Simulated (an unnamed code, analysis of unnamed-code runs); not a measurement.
**Mg_Al in AlN (P6_3mc), charge −1**

Wanted: the geometry of Mg_Al at charge −1 in AlN (P6_3mc), and the states that it brings. We take a cell of 96 host atoms with 1 Al taken out and 1 Mg put in.

Main program and level: unnamed code; plane-wave PAW DFT, r2SCAN; relaxation and single points of a defect supercell at fixed charge in a uniform background.

## Step 1: Set-up

The cell holds 96 atoms: 47 Al, 48 N and 1 Mg. Cell: a = 10.762 Å, b = 10.762 Å, c = 9.957 Å, α = 90.0°, β = 90.0°, γ = 120.0°. It derives from AlN (space group P6_3mc). Nearest the centre at fractional (0.667, 0.667, 0.499): Mg77 at 0.00 Å, N82 at 1.89 Å, N84 at 1.89 Å, N83 at 1.89 Å, N92 at 1.90 Å, Al73 at 3.07 Å, Al85 at 3.07 Å, Al75 at 3.07 Å. The cell carries charge −1.

Known beforehand: the electronic dielectric constant, (4.50, 4.50, 4.73), and the static one, (8.21, 8.21, 9.77), from a response run on this crystal (DFPT, PBEsol) at that run's own cell.

The cell's shortest repeat is 10.0 Å.

## Step 2: Relaxing the atoms, r2SCAN

Each atom starts 0.05 Å or so off its site in a random direction: a symmetric start keeps its symmetry, and would miss off-centre moves and Jahn–Teller distortions. Forces are taken at the zone centre alone. The cell holds 1 electron more than the neutral one, with a uniform background that keeps it neutral on the whole.

qm1.relax_smeared/input.yaml

```yaml
crystal:
  lattice:
    - [4.66011046, 2.69051603, 0.0]
    - [-4.66011046, 2.69051603, 0.0]
    - [0.0, 0.0, 4.97845463]
  atoms:
    - { symbol: Al, position: [0.0, 0.33333333, 0.49718242] }
    - { symbol: Al, position: [0.33333333, 0.0, 0.49718242] }
    - { symbol: Al, position: [0.66666667, 0.66666667, 0.49718242] }
    - { symbol: Al, position: [0.0, 0.66666667, 0.99718242] }
    - { symbol: Al, position: [0.33333333, 0.33333333, 0.99718242] }
    - { symbol: Al, position: [0.66666667, 0.0, 0.99718242] }
    - { symbol: "N", position: [0.0, 0.66666667, 0.37881758] }
    - { symbol: "N", position: [0.33333333, 0.33333333, 0.37881758] }
    - { symbol: "N", position: [0.66666667, 0.0, 0.37881758] }
    - { symbol: "N", position: [0.0, 0.33333333, 0.87881758] }
    - { symbol: "N", position: [0.33333333, 0.0, 0.87881758] }
    - { symbol: "N", position: [0.66666667, 0.66666667, 0.87881758] }
  supercell: [2, 2, 2]
  defects: [{ substitution: { at: 76, symbol: Mg } }]
total_charge: -1
basis:
  ecutwfc: 500
  xc_grid: 2
hamiltonian:
  xc: r2scan
kpoints:
  mp_grid: { grid: [1, 1, 1] }
scf:
  occupations: { method: fermi_dirac, width: 0.01 }
  max_iter: 80
output:
  forces: true
  charged_corrections: { epsilon: [4.5, 4.5, 4.73], static_epsilon: [8.21, 8.21, 9.77] }
relax:
  f_tol: 0.01
  max_steps: 80
  random_displacement: { amplitude: 0.05, seed: 2992 }
checkpoint:
  write: "../qm1.relax_smeared.run"
  compress: false
  write_wavefunctions: true
  write_every: 100000
```

On the command line:

```bash
dft run input.yaml --threads 4 --pin off --max-ram 8478MiB --backend cpu --events-out ev --progress --plain --runs-dir out
```

Numbers of over 12 decimals in the logs are rounded to 6 here.

Log:

```text
[... repeated set-up lines and file paths are left out, and long positions are rounded to six places ...]
Engine: dft, x86_64-unknown-linux-gnu
Pseudopotentials: kind: paw
Pseudopotential: Al, paw, valence charge 3, recommended cutoff 500 eV (meta_gga), Al.paw
Pseudopotential: N, paw, valence charge 5, recommended cutoff 500 eV (meta_gga), N.paw
Pseudopotential: Mg, paw, valence charge 10, recommended cutoff 500 eV (meta_gga), Mg.paw
Functional definition: r2SCAN
  parameter k0 = 0.174
  parameter k1 = 0.065
  parameter a1 = 4.9479
  exchange = r2scan_x(k0 = k0, k1 = k1, a1 = a1)
  correlation = r2scan_c
Crystal: 96 atoms, lattice volume = 998.726 Å³
Basis set: ecut = 500 eV, 25387 PW (Γ), exchange–correlation on 160×160×150 points (8 copies of the dense FFT grid, shifted against one another)
Bands: 292, of which v1, the nominal top of the filled ones, is band 196 counted from 1 (195 counted from 0)
Symmetry: 1 space group operations
k-points: 1
Non-local potential: Al, projectors of the file, l = 0: 2, l = 1: 2, l = 2: 1
Non-local potential: N, projectors of the file, l = 0: 2, l = 1: 2, l = 2: 1
Non-local potential: Mg, projectors of the file, l = 0: 3, l = 1: 2, l = 2: 1
PAW form: soft (Blöchl's): semilocal exchange-correlation on the pseudo side does not see the compensation charge
PAW frozen core: Al, regenerated for the run's functional (the file was generated under x = pbe(κ = 0.804, μ = 0.219515), c = pbe(β = 0.066725))
PAW frozen core: N, regenerated for the run's functional (the file was generated under x = pbe(κ = 0.804, μ = 0.219515), c = pbe(β = 0.066725))
PAW frozen core: Mg, regenerated for the run's functional (the file was generated under x = pbe(κ = 0.804, μ = 0.219515), c = pbe(β = 0.066725))
PAW one-centre angular grid: Al, 302 points (default); XC on 160 Gauss nodes
PAW one-centre angular grid: N, 302 points (default); XC on 160 Gauss nodes
PAW one-centre angular grid: Mg, 302 points (default); XC on 224 Gauss nodes
Initial density: superposition of atomic densities (neutral atoms scaled as one to the charged cell's electrons: chi_scale 0, normalization atom), corrected by the library's trained network
Initial wavefunctions: pseudopotential atomic-orbital guess
Functional: x = r2scan, c = r2scan; τ floored in thin density (d = 2e-4 eV/Å³)
SCF iter   1: F=—  HF=-45935.376358 eV  |F-HF|=—  |Δ(HF+E_count)|=         —  Δρ=5.97e-3  dr2=2.63e-1  dr2_τ=7.48e0  ethr=1.77e-3  ⟨swp⟩=6.0  Hψ=1332  notcnv=0  defer=46
preconditioner: auto → Resta (q_TF=auto, 2.335 Å⁻¹)  ε∞=3.6  [insulator: Δε(μ)=4.347 eV  Ē_g=14.167 eV  σ=0.010 eV  W_gap=1.00  n_scr=210 (ndim 8)  ℏωp=23.0 eV  f_vac=0.000  D(μ)=0.00/eV (n_scr^D=0)  ε∞_Penn≈3.6]
SCF iter   2: F=—  HF=-45938.904751 eV  |F-HF|=—  |Δ(HF+E_count)|=    3.53e0  Δρ=4.86e-3  dr2=1.74e-1  dr2_τ=3.86e-3  ethr=6.72e-5  ⟨swp⟩=3.0  Hψ=550  notcnv=0  defer=87
SCF iter   3: F=—  HF=-45938.887306 eV  |F-HF|=—  |Δ(HF+E_count)|=   1.74e-2  Δρ=2.25e-3  dr2=4.88e-2  dr2_τ=7.19e-3  ethr=4.43e-5  ⟨swp⟩=3.0  Hψ=406  notcnv=0  defer=87
SCF iter   4: F=—  HF=-45938.878658 eV  |F-HF|=—  |Δ(HF+E_count)|=   8.65e-3  Δρ=6.48e-4  dr2=3.73e-3  dr2_τ=1.80e-4  ethr=1.24e-5  ⟨swp⟩=2.0  Hψ=404  notcnv=0  defer=87
SCF iter   5: F=—  HF=-45938.878378 eV  |F-HF|=—  |Δ(HF+E_count)|=   2.79e-4  Δρ=1.33e-4  dr2=2.06e-4  dr2_τ=1.61e-5  ethr=9.53e-7  ⟨swp⟩=2.0  Hψ=404  notcnv=0  defer=87
SCF iter   6: F=—  HF=-45938.878616 eV  |F-HF|=—  |Δ(HF+E_count)|=   2.38e-4  Δρ=5.29e-5  dr2=2.11e-5  dr2_τ=3.98e-6  ethr=5.24e-8  ⟨swp⟩=2.0  Hψ=396  notcnv=0  defer=87
SCF iter   7: F=-45938.878618 eV  HF=-45938.878618 eV  |F-HF|=1.49e-7  |Δ(HF+E_count)|=   1.75e-6  Δρ=1.36e-5  dr2=1.45e-6  dr2_τ=6.31e-8  ethr=6.38e-10  ⟨swp⟩=2.0  Hψ=846  notcnv=0
SCF 1 converged in 7 iterations: F = -45938.878618 eV  dr2 = 1.45e-6
  greatest PAW one-centre occupation: 1.000 electrons in one spin orbital (limit 2), on the Mg atom at site 76 (counted from 0), in its partial waves of l = 0
relax step   1: F+E_penalty+E_count = -45938.87861799 eV  Δ(F+E_penalty+E_count) = +0.000e0 eV  max|allowed force component| = 4.682e0 eV/Å  Δτ_max = 0.0000 Å  (7 SCF iters, dr2 threshold 2.50e-6 eV, accepted)
[... the SCF cycles and remarks between the steps are left out from here to the last step ...]
relax step   2: F+E_penalty+E_count = -45941.18094257 eV  Δ(F+E_penalty+E_count) = -2.302e0 eV  max|allowed force component| = 2.281e0 eV/Å  Δτ_max = 0.0853 Å  (6 SCF iters, dr2 threshold 1.00e-4 eV, accepted)
relax step   3: F+E_penalty+E_count = -45942.19183818 eV  Δ(F+E_penalty+E_count) = -1.011e0 eV  max|allowed force component| = 1.232e-1 eV/Å  Δτ_max = 0.0894 Å  (6 SCF iters, dr2 threshold 1.00e-4 eV, accepted)
relax step   4: F+E_penalty+E_count = -45942.19626834 eV  Δ(F+E_penalty+E_count) = -4.430e-3 eV  max|allowed force component| = 3.644e-2 eV/Å  Δτ_max = 0.0096 Å  (5 SCF iters, dr2 threshold 9.49e-7 eV, accepted)
SCF iter   1: F=—  HF=-45942.196341 eV  |F-HF|=—  |Δ(HF+E_count)|=         —  Δρ=1.03e-4  dr2=1.14e-4  dr2_τ=1.71e-4  ethr=3.98e-7  ⟨swp⟩=4.0  Hψ=675  notcnv=0  defer=87
SCF iter   2: F=—  HF=-45942.196333 eV  |F-HF|=—  |Δ(HF+E_count)|=   7.98e-6  Δρ=5.58e-5  dr2=3.52e-5  dr2_τ=1.05e-6  ethr=2.91e-8  ⟨swp⟩=2.0  Hψ=531  notcnv=0  defer=87
SCF iter   3: F=—  HF=-45942.196590 eV  |F-HF|=—  |Δ(HF+E_count)|=   2.57e-4  Δρ=1.94e-5  dr2=3.27e-6  dr2_τ=6.61e-7  ethr=8.97e-9  ⟨swp⟩=2.0  Hψ=401  notcnv=0  defer=87
SCF iter   4: F=—  HF=-45942.196590 eV  |F-HF|=—  |Δ(HF+E_count)|=   2.09e-7  Δρ=4.56e-6  dr2=1.61e-7  dr2_τ=1.52e-8  ethr=8.34e-10  ⟨swp⟩=2.0  Hψ=396  notcnv=0  defer=87
SCF iter   5: F=-45942.196590 eV  HF=-45942.196590 eV  |F-HF|=6.87e-9  |Δ(HF+E_count)|=   5.47e-8  Δρ=1.34e-6  dr2=1.88e-8  dr2_τ=2.78e-9  ethr=2.55e-11  ⟨swp⟩=4.0  Hψ=689  notcnv=0
SCF 5 converged in 5 iterations: F = -45942.196590 eV  dr2 = 1.88e-8
relax step   5: F+E_penalty+E_count = -45942.19658989 eV  Δ(F+E_penalty+E_count) = -3.216e-4 eV  max|allowed force component| = 1.040e-3 eV/Å  Δτ_max = 0.0018 Å  (5 SCF iters, accepted)
NSCF: frozen V_eff on 1 k-points
the band table was solved once a step of the walk had ended and its energy, with any forces and stress, was formed, with the checks that follow a solve (1437 applications of the Hamiltonian). They found nothing against the state; [...]
iter 1 solved again at ethr=4.78e-12 eV; its pass at ethr=3.10e-3 eV (dr2=1.88e-8 eV) is discarded
SCF iter   1: F=—  HF=-45942.196590 eV  |F-HF|=—  |Δ(HF+E_count)|=         —  Δρ=1.34e-6  dr2=1.88e-8  dr2_τ=2.78e-9  ethr=4.78e-12  ⟨swp⟩=1.0  Hψ=811  notcnv=0
SCF iter   2: F=-45942.196590 eV  HF=-45942.196590 eV  |F-HF|=1.19e-9  |Δ(HF+E_count)|=  8.51e-10  Δρ=5.03e-7  dr2=2.82e-9  dr2_τ=4.25e-10  ethr=4.78e-12  ⟨swp⟩=3.0  Hψ=665  notcnv=0
SCF 6 converged in 2 iterations: F = -45942.196590 eV  dr2 = 2.82e-9
NSCF: frozen V_eff on 1 k-points
the band table was solved once a step of the walk had ended and its energy, with any forces and stress, was formed, with the checks that follow a solve (1011 applications of the Hamiltonian). They found nothing against the state; [...]
SCF converged after 2 iterations
Free energy (F): -45942.196590 eV
Harris-Foulkes:  -45942.196590 eV  (|F-HF|=1.19e-9)
Internal energy: -45942.196590 eV  (E = F + TS)
E sigma→0 (E₀):  -45942.196590 eV
Fermi energy:    9.449333 eV
--- Per-component energies (eV) ---
  E_band       = 235.834894
  E_kinetic    = 7786.688562
  E_local      = -12617.123023  (includes V_loc(G=0)·N_el)
  E_nonlocal   = 2694.141400
  E_hartree    = 4489.859047
  E_xc         = -4749.606958
  E_vxc        = -5747.936174  (∫ρ·V_xc dr)
  E_paw        = -28742.530041  (= ΣΔE_a)
  E_vpaw       = -1168.973989  (= ΣTr[D̂ρ^β])
  E_aug_tail   = 0.000912  (compensation charges beyond the density's cutoff)
  E_vtau       = 309.319316  (kinetic-family band-sum trace: ∫τ·v_τ [+ j·A + Jᵃ·Aᵃ] dr)
  E_ewald      = -14799.356103
  E_core_change = -4.270386  (= ΣΔE_core)
  E_smearing   = -0.000000  (= −TS)
  E_closure    = -0.000000  (closes the sum)
  E_deformation_potential = -17.236698  (in the stress; not in F)
  Σ components = -45942.196590   (vs F -45942.196590, Δ=0.00e0)
--- Forces (eV/Å), atoms counted from 1 ---
  atom   1  Al    -0.00025980     0.00012398     0.00010970
  atom   2  Al     0.00018535     0.00015953     0.00010791
  [... 70 atoms left out ...]
  atom  73  Al    -0.00001564     0.00003885    -0.00009466
  atom  74  Al     0.00000455     0.00013251    -0.00016887
  atom  75  Al    -0.00000998    -0.00008770    -0.00007441
  [... 1 atom left out ...]
  atom  77  Mg     0.00041142    -0.00021836    -0.00076907
  [... 4 atoms left out ...]
  atom  82  N      0.00048310     0.00005962     0.00090384
  atom  83  N     -0.00048962     0.00013163     0.00084643
  atom  84  N      0.00004805    -0.00025879     0.00081685
  atom  85  Al    -0.00012726    -0.00014139    -0.00072926
  [... 1 atom left out ...]
  atom  87  Al    -0.00005888     0.00005053    -0.00081114
  [... 4 atoms left out ...]
  atom  92  N      0.00009667    -0.00013257     0.00050607
  [... 4 atoms left out ...]
  max |Σ_I F_I| component: 2.34e-2 eV/Å
--- Charged-cell corrections in eV (Makov–Payne, q = -1.000 e, ε = [8.210, 8.210, 9.770]) ---
  F (periodic)     = -45942.196590  (uncorrected; the corrections below are reported, never added to it)
  E_corr1          = +0.236203  (monopole, q²α_M/2ε̄L, of the cell on which ε is isotropic)
  F Makov-Payne    = -45941.960387  (F + E_corr1; no measured alignment; for a localised charge, not one spread in a band: unchecked)
  no potential alignment in this run, which stands beside a crystal: run the host's input off dft write-host-input, and read the two finished runs by dft place-levels (neither reads a slab, a wire or a sheet, whose cell leaves a vacuum)
--- Band table (eV) ---
  k-point 0: bands = ["-67.6852", "-32.8153", "-32.8014", "-32.8014", [... 284 left out ...] "18.2989", "18.3659", "18.5525", "18.6390"]
--- Relaxed structure (5 steps of the walk, 5 accepted, 0 SCFs on fresh bases) ---
  F+E_penalty+E_count = -45942.19658989 eV   max|allowed force component| = 1.040e-3 eV/Å
  atoms:
    - { symbol: Al, position: [0.000434, 0.167102, 0.249311] }
    - { symbol: Al, position: [0.167318, 0.000218, 0.249311] }
    [... 70 atoms left out ...]
    - { symbol: Al, position: [0.499226, 0.667002, 0.249381] }
    - { symbol: Al, position: [0.667217, 0.499008, 0.249383] }
    - { symbol: Al, position: [0.835216, 0.834999, 0.249381] }
    [... 1 atom left out ...]
    - { symbol: Mg, position: [0.667223, 0.667012, 0.496915] }
    [... 4 atoms left out ...]
    - { symbol: N, position: [0.488479, 0.667009, 0.435304] }
    - { symbol: N, position: [0.667222, 0.488265, 0.435305] }
    - { symbol: N, position: [0.845972, 0.845756, 0.435304] }
    - { symbol: Al, position: [0.501361, 0.667009, 0.749815] }
    [... 1 atom left out ...]
    - { symbol: Al, position: [0.833089, 0.832873, 0.749816] }
    [... 4 atoms left out ...]
    - { symbol: N, position: [0.667224, 0.667008, 0.702759] }
    [... 4 atoms left out ...]
```

The job ended after 30 s (4 threads of Intel Xeon Gold 6455B (Sapphire Rapids), shared host; peak memory 1.7 GiB).

Step by step:

```csv
step,energy less that of the first step (eV),largest force component (eV/Å)
1,0.0000,4.6815
2,-2.3023,2.2805
3,-3.3132,0.1232
4,-3.3176,0.0364
5,-3.3180,0.0010
```

The atoms that moved most (Å, from the sites as typed, ahead of the random displacement, the mean shift of all atoms taken out):

```csv
atom,dx,dy,dz,length
N84,0.000,0.130,-0.043,0.137
N82,-0.113,-0.065,-0.043,0.137
N83,0.113,-0.065,-0.043,0.137
N92,0.000,0.000,0.131,0.131
N95,0.014,-0.008,0.019,0.025
N96,0.000,0.016,0.019,0.025
N94,-0.014,-0.008,0.019,0.025
N11,0.008,0.021,0.002,0.023
```

The largest force component ends at 0.0010 eV/Å, within the tolerance of 0.01 eV/Å. The energy fell by 3.32 eV, counted from the randomly displaced start.

Neighbours of Mg77 at the end:

```csv
atom,distance (Å)
N82,2.019
N84,2.019
N83,2.019
N92,2.050
N80,3.054
Al75,3.057
Al73,3.057
Al74,3.057
Al85,3.087
Al87,3.087
Al86,3.087
Al54,3.112
Al30,3.112
Al76,3.112
Al28,3.112
Al52,3.112
```

(Part 1 of 2 ends here.)

[Logs are printed without paths, hosts, clocks, repeated set-up lines and the standing remarks that a program may print on its own settings, such as how far it seeks lower states.]

[Hosts, paths, dates, database ids (printed as entryN), source tags and the programs' standing remarks are cut or masked in the printed files.]

[A defect's name tells the site on which it was built; relaxed atoms can leave that site.]

[For some hosts the program warned that the k-mesh of the response run may be too coarse for force constants and the static dielectric constant; such warnings are not shown here.]
